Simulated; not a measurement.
**Where H_i (6-fold void) puts its levels in the gap of Rb2SiF6 (Fm-3m)**

Wanted: the transition levels of a hydrogen interstitial in Rb2SiF6 (Fm-3m), from a cell of 72 host atoms with 1 H put in.

Main program and level: unnamed code; place-levels on PBEsol runs: charge-transition levels and formation energies with image-charge correction and potential alignment at the atomic sites.

Report form: the programs' logs are mostly left out.

## Step 1: Set-up

The cell holds 73 atoms: 16 Rb, 8 Si, 48 F and 1 H. Its edges and angles: a = 11.901 Å, b = 11.901 Å, c = 11.901 Å, α = 60.0°, β = 60.0°, γ = 60.0°. It derives from Rb2SiF6 (space group Fm-3m). Nearest the centre at fractional (0.250, 0.250, 0.250): H73 at 0.00 Å, F7 at 2.50 Å, F9 at 2.50 Å, F5 at 2.50 Å, F8 at 2.50 Å, F6 at 2.50 Å, F4 at 2.50 Å, Rb37 at 3.64 Å.

The host's dielectric constants go in as inputs: 1.95 for the electrons alone, 5.53 with the ions, computed on the host (DFPT, PBEsol).

The cell's shortest repeat is 11.9 Å.

## Step 2: The runs of each charge state

A transition level is the Fermi level at which two charge states cost the same, so each charge needs its own total energy, at its own relaxed structure.

Random displacements of about 0.05 Å break the site symmetry at the start, so that the relaxation can reach a distorted minimum if there is one. Forces are taken at the zone centre alone. The cell holds 1 electron more than the neutral one, with a uniform background that keeps it neutral on the whole.

One state's input; the others differ in charge, spin, start and seed, and in occupations where the table says so.

The input, qm1.relax/input.yaml:

```yaml
crystal:
  lattice:
    - [0.0, 8.41537701, 8.41537701]
    - [8.41537701, 0.0, 8.41537701]
    - [8.41537701, 8.41537701, 0.0]
  atoms:
    - { symbol: Rb, position: [0.375, 0.375, 0.375] }
    - { symbol: Rb, position: [0.125, 0.125, 0.125] }
[... 1 atom line left out ...]
    - { symbol: F, position: [0.39864725, 0.10135275, 0.39864725] }
    - { symbol: F, position: [0.10135275, 0.10135275, 0.39864725] }
    - { symbol: F, position: [0.39864725, 0.39864725, 0.10135275] }
    - { symbol: F, position: [0.10135275, 0.39864725, 0.10135275] }
    - { symbol: F, position: [0.10135275, 0.39864725, 0.39864725] }
    - { symbol: F, position: [0.39864725, 0.10135275, 0.10135275] }
    - { symbol: Rb, position: [0.375, 0.375, 0.875] }
    - { symbol: Rb, position: [0.125, 0.125, 0.625] }
    - { symbol: Si, position: [0.0, 0.0, 0.5] }
[... 6 atom lines left out ...]
    - { symbol: Rb, position: [0.375, 0.875, 0.375] }
    - { symbol: Rb, position: [0.125, 0.625, 0.125] }
[... 9 atom lines left out ...]
    - { symbol: Si, position: [0.0, 0.5, 0.5] }
[... 6 atom lines left out ...]
    - { symbol: Rb, position: [0.875, 0.375, 0.375] }
    - { symbol: Rb, position: [0.625, 0.125, 0.125] }
    - { symbol: Si, position: [0.5, 0.0, 0.0] }
[... 8 atom lines left out ...]
    - { symbol: Si, position: [0.5, 0.0, 0.5] }
[... 8 atom lines left out ...]
    - { symbol: Si, position: [0.5, 0.5, 0.0] }
[... 15 atom lines left out ...]
    - { symbol: H, position: [0.25, 0.25, 0.25] }
  host:
    repeats: [2, 2, 2]
    atoms:
      - { symbol: Rb, position: [0.75, 0.75, 0.75] }
      - { symbol: Rb, position: [0.25, 0.25, 0.25] }
      # ... 7 more atoms of the perfect host
total_charge: -1
basis:
  ecutwfc: 420
  xc_grid: 2
hamiltonian:
  xc: pbesol
kpoints:
  mp_grid: { grid: [1, 1, 1] }
scf:
  occupations: { method: fixed }
  max_iter: 80
output:
  forces: true
  charged_corrections:
    epsilon: 1.95
    static_epsilon: 5.53
    defect_position: [0.25, 0.25, 0.25]
relax:
  f_tol: 0.02
  max_steps: 80
  random_displacement: { amplitude: 0.05, seed: 8095 }
checkpoint:
  write: "../qm1.relax.run"
  compress: false
  write_wavefunctions: true
  write_every: 100000
```

The run is started by

```bash
> dft run input.yaml --threads 4 --pin off --max-ram 6594MiB --backend cpu --events-out ev --progress --plain --runs-dir out
```

The run of this state that the levels use, under PBEsol:

The input, qm1.point/input.yaml:

```yaml
crystal:
  checkpoint: "../qm1.relax.run"
  host: checkpoint
total_charge: -1
basis:
  ecutwfc: 420
  xc_grid: 2
hamiltonian:
  xc: pbesol
kpoints:
  mp_grid: { grid: [1, 1, 1] }
scf:
  occupations: { method: fermi_dirac, width: 0.01 }
  max_iter: 80
output:
  forces: true
  eigenvalues: true
  charged_corrections:
    epsilon: 1.95
    static_epsilon: 5.53
    defect_position: [0.25, 0.25, 0.25]
  eigenstates: { localisation: true }
  populations: true
  band_densities: [{ bands: [v1, v1] }, { bands: [c1, c1] }]
  write_density: true
  write_potential: true
  volumetric_format: npy
checkpoint:
  read: "../qm1.relax.run"
  write: "../qm1.point.run"
  compress: false
  write_wavefunctions: false
  write_every: 100000
```

Relaxations under PBEsol at the zone centre alone; times on 4 threads of Arm Neoverse V2, shared host:

| charge | moment (μB) | occupations | outcome | steps | largest displacement against the far atoms (Å) | time |
| --- | --- | --- | --- | --- | --- | --- |
| −1 | 0 | fixed | converged | 5 | 0.18 | 36 s |
| 0 | 1 | fixed | converged | 6 | 0.03 | 77 s |
| +1 | 0 | fixed | not converged | - | - | 34 s |
| +1 | 0 | fermi-dirac | converged | 18 | 1.47 | 2.1 min |

Single points under PBEsol at the zone centre alone; times on 4 threads of Arm Neoverse V2, shared host:

| charge | moment (μB) | occupations | outcome | time |
| --- | --- | --- | --- | --- |
| −1 | 0 | fermi-dirac | converged | 7.8 s |
| 0 | 1 | fermi-dirac | converged | 20 s |
| +1 | 0 | fermi-dirac | converged | 6.9 s |

Distances (Å) from H73 to the nearest atoms after relaxation with PBEsol:

| charge | moment (μB) | 1. | 2. | 3. | 4. | 5. | 6. |
| --- | --- | --- | --- | --- | --- | --- | --- |
| −1 | 0 | F 2.64 | F 2.65 | F 2.66 | F 2.66 | F 2.67 | F 2.68 |
| 0 | 1 | F 2.51 | F 2.51 | F 2.51 | F 2.52 | F 2.52 | F 2.54 |
| +1 | 0 | F 0.99 | F 1.44 | Rb 2.87 | Rb 2.87 | F 2.93 | F 2.98 |

## Step 3: place-levels, PBEsol

A charged cell interacts with its images and the background, and its potential has another zero than the host's. place-levels removes the first by a point-charge model, screened by the static dielectric constant since the ions have relaxed around the charge, and the second by comparing potentials at atoms far from the defect.

The host is a run of the defect-free crystal in the same cutoffs, grids and k-points, so that basis and sampling errors cancel in part in the differences. The host is run in a cell of 9 atoms on a matching mesh. Its band edges are searched through the zone by a band path, so the gap is smaller than, or equal to, that on the mesh. Chemical potentials are energies per atom of H (H2 molecule), run with the same functional and cutoff.

The input, levels.point.yaml:

```yaml
host:
  run: host.point.run
states: [qm1.point.run, q0_M1.point.run, qp1.point.run]
geometry_from:
  qm1.point.run: qm1.relax.run
  q0_M1.point.run: q0_M1.relax.run
  qp1.point.run: qp1.relax_smeared.run
  host.point.run: host.relax.run
chemical_potentials:
  H:
    energy: -15.609288
    dataset: "<sha256 of the dataset>"
```

The run is started by

```bash
> dft place-levels levels.point.yaml -- --threads 4 --pin off --max-ram 6594MiB
```

Wall time 0.17 s (4 threads of Arm Neoverse V2, shared host).

Under PBEsol the gap is 7.26 eV, (+1/0) 5.04, (0/−1) 5.67 eV.

Levels between the charges placed, in eV above the valence top:

|  | gap (eV) | (+1/0) | (0/−1) |
| --- | --- | --- | --- |
| PBEsol | 7.26 | 5.04 | 5.67 |

Corrections by state:

| charge | moment (μB) | image terms and alignment (eV) | band filling (eV) | ε used | over the lowest of its charge, as the program ranks them, band filling apart (eV) |
| --- | --- | --- | --- | --- | --- |
| +1 | 0.0 | 0.300 | - | 5.53 | 0.000 |
| 0 | 1.0 | 0.000 | - | - | 0.000 |
| −1 | 0.0 | 0.181 | - | 5.53 | 0.000 |

From the program's caveats on the states, each cut to its opening words:

- charge +1, −1: how wide its charge is, is not read beside other atoms or cores, and a band state would take no correction
- charge +1, 0 (1 μB), −1: its only k-point is the zone centre, where a defect's energies can be off by tenths of an eV or more
- charge +1, 0 (1 μB), −1: its alignment with the host at atomic sites is doubtful: the cell is too small to show whether the defect's potential has decayed: take a larger one
- charge +1: the far atoms show a dipole or second moment of the defect's charge, for which the correction takes or leaves out 0.247 eV: further moments aren't read, and [...]
- charge 0 (1 μB): flagged: stability check not made

Chemical potentials of the elements' reference phases, run alike. Formation energies (elemental references), with the Fermi level at the valence top and at the conduction bottom (gap 7.26 eV):

| charge | at valence top (eV) | at conduction bottom (eV) | correction included (eV) |
| --- | --- | --- | --- |
| +1 | -2.65 | 4.61 | 0.30 |
| 0 | 2.40 | 2.40 | 0.00 |
| −1 | 8.06 | 0.80 | 0.18 |

(Fermi level (eV), lowest formation energy (eV)): (0.00, -2.65), (0.66, -1.99), (1.32, -1.33), (1.98, -0.67), (2.64, -0.01), (3.30, 0.65), (3.96, 1.31), (4.62, 1.97), (5.28, 2.40), (5.94, 2.12), (6.60, 1.46), (7.26, 0.80)

## Step 4: place-levels, LDA

LDA on the same structure is run to see how far the result rests on the functional, though not on the errors that semilocal functionals share.

The input, qm1.lda/input.yaml:

```yaml
crystal:
  checkpoint: "../qm1.relax.run"
  host: checkpoint
total_charge: -1
basis:
  ecutwfc: 420
  xc_grid: 2
hamiltonian:
  xc: lda
kpoints:
  mp_grid: { grid: [1, 1, 1] }
scf:
  occupations: { method: fermi_dirac, width: 0.01 }
  max_iter: 80
output:
  forces: true
  eigenvalues: true
  charged_corrections:
    epsilon: 1.95
    static_epsilon: 5.53
    defect_position: [0.25, 0.25, 0.25]
checkpoint:
  write: "../qm1.lda.run"
  compress: false
  write_wavefunctions: false
  write_every: 100000
```

Wall time 11 s (4 threads); peak memory 1.3 GiB; 42 s of CPU time.

The input, levels.lda.yaml:

```yaml
host:
  run: host.lda.run
states: [qm1.lda.run, q0_M1.lda.run, qp1.lda.run]
geometry_from:
  qm1.lda.run: qm1.relax.run
  q0_M1.lda.run: q0_M1.relax.run
  qp1.lda.run: qp1.relax_smeared.run
  host.lda.run: host.relax.run
chemical_potentials:
  H:
    energy: -15.478237
    dataset: "<sha256 of the dataset>"
```

The run is started by

```bash
> dft place-levels levels.lda.yaml -- --threads 4 --pin off --max-ram 6594MiB
```

Elapsed: 0.18 s, on 4 threads.

Under LDA the gap is 7.01 eV, (+1/0) 5.29, (0/−1) 5.54 eV; the stage before (PBEsol) gave a gap of 7.26 eV and levels within 0.25 eV of these.

## Step 5: Another choice

In this try the input is made faulty on purpose, to show what that does.

A choice is tested by changing it alone.

levels.try0.yaml is levels.point.yaml with these lines changed:

```diff
+epsilon: 1.95
+static_epsilon: 1.95
```

The run is started by

```bash
> dft place-levels levels.try0.yaml -- --threads 4 --pin off --max-ram 6594MiB
```

It took 0.17 s on 4 threads of Arm Neoverse V2, shared host.

The change: the electronic dielectric constant for relaxed ions.

Levels in eV above the valence top; the changed ones are not the defect's:

|  | gap (eV) | (+1/0) | (0/−1) |
| --- | --- | --- | --- |
| changed | 7.26 | 4.61 | 6.10 |
| as set up | 7.26 | 5.04 | 5.67 |

The largest shift is 0.43 eV.

## Step 6: Side by side

Levels between neighbouring charges, in eV above each run's own valence top:

|  | gap (eV) | (+1/0) | (0/−1) | CPU time a state at this stage (restarts are quicker than cold starts) |
| --- | --- | --- | --- | --- |
| PBEsol, zone centre alone | 7.26 | 5.04 | 5.67 | 43 s |
| LDA on PBEsol structures, zone centre alone | 7.01 | 5.29 | 5.54 | 61 s |

## Step 7: Summary of results

```json
{
 "gap of the host": "7.26 eV (PBEsol)",
 "level (plus 1/0)": "5.04 eV above the valence top",
 "level (0/minus 1)": "5.67 eV above the valence top",
 "lowest of the charges placed, just above the valence top (0.02 eV)": "+1",
 "lowest of the charges placed, just below the conduction bottom (0.02 eV)": "−1",
 "lowest formation energy at mid-gap of the charges run, elemental references": "0.98 eV"
}
```

**Reading.** Of the charges placed (−1, 0 and +1), the lowest changes at 5.04 eV (+1/0) and 5.67 eV (0/−1) above the valence top, in a gap of 7.26 eV. Charges above +1 and below −1 were not placed, so these runs say nothing of levels that involve them. States placed: +1 at 0 μB; 0 at 1 μB; −1 at 0 μB. Other spin states or structures, where not listed, weren't placed. At charge +1 the atom put in ends up to 1.5 Å from its starting place, so the name tells the start alone and the levels can join different sites. H is taken at its element; compounds, which aren't counted here, bound the chemical potentials and would shift these formation energies. The program doubts the alignment of potentials for at least one state, a sign that the cell is small. Keep in mind: sampling at the zone centre alone can move energies of charged and open-shell states by tenths of an eV or more in cells of this size; PBEsol makes the gap too small and tends to spread out bound carriers; where a gas molecule sets a chemical potential or the host's formation energy, its binding is uncorrected.

[Logs are printed without paths, hosts, clocks, repeated set-up lines and the standing remarks that a program may print on its own settings, such as how far it seeks lower states.]

[Hosts, paths, dates, database ids (printed as entryN), source tags and the programs' standing remarks are cut or masked in the printed files.]

[Where a table of states has a column of steps, it counts the stored structures, which are thinned; the runs took as many ionic steps or more.]

[A defect's name tells the site on which it was built; relaxed atoms can leave that site.]

[For some hosts the program warned that the k-mesh of the response run may be too coarse for force constants and the static dielectric constant; such warnings are not shown here.]
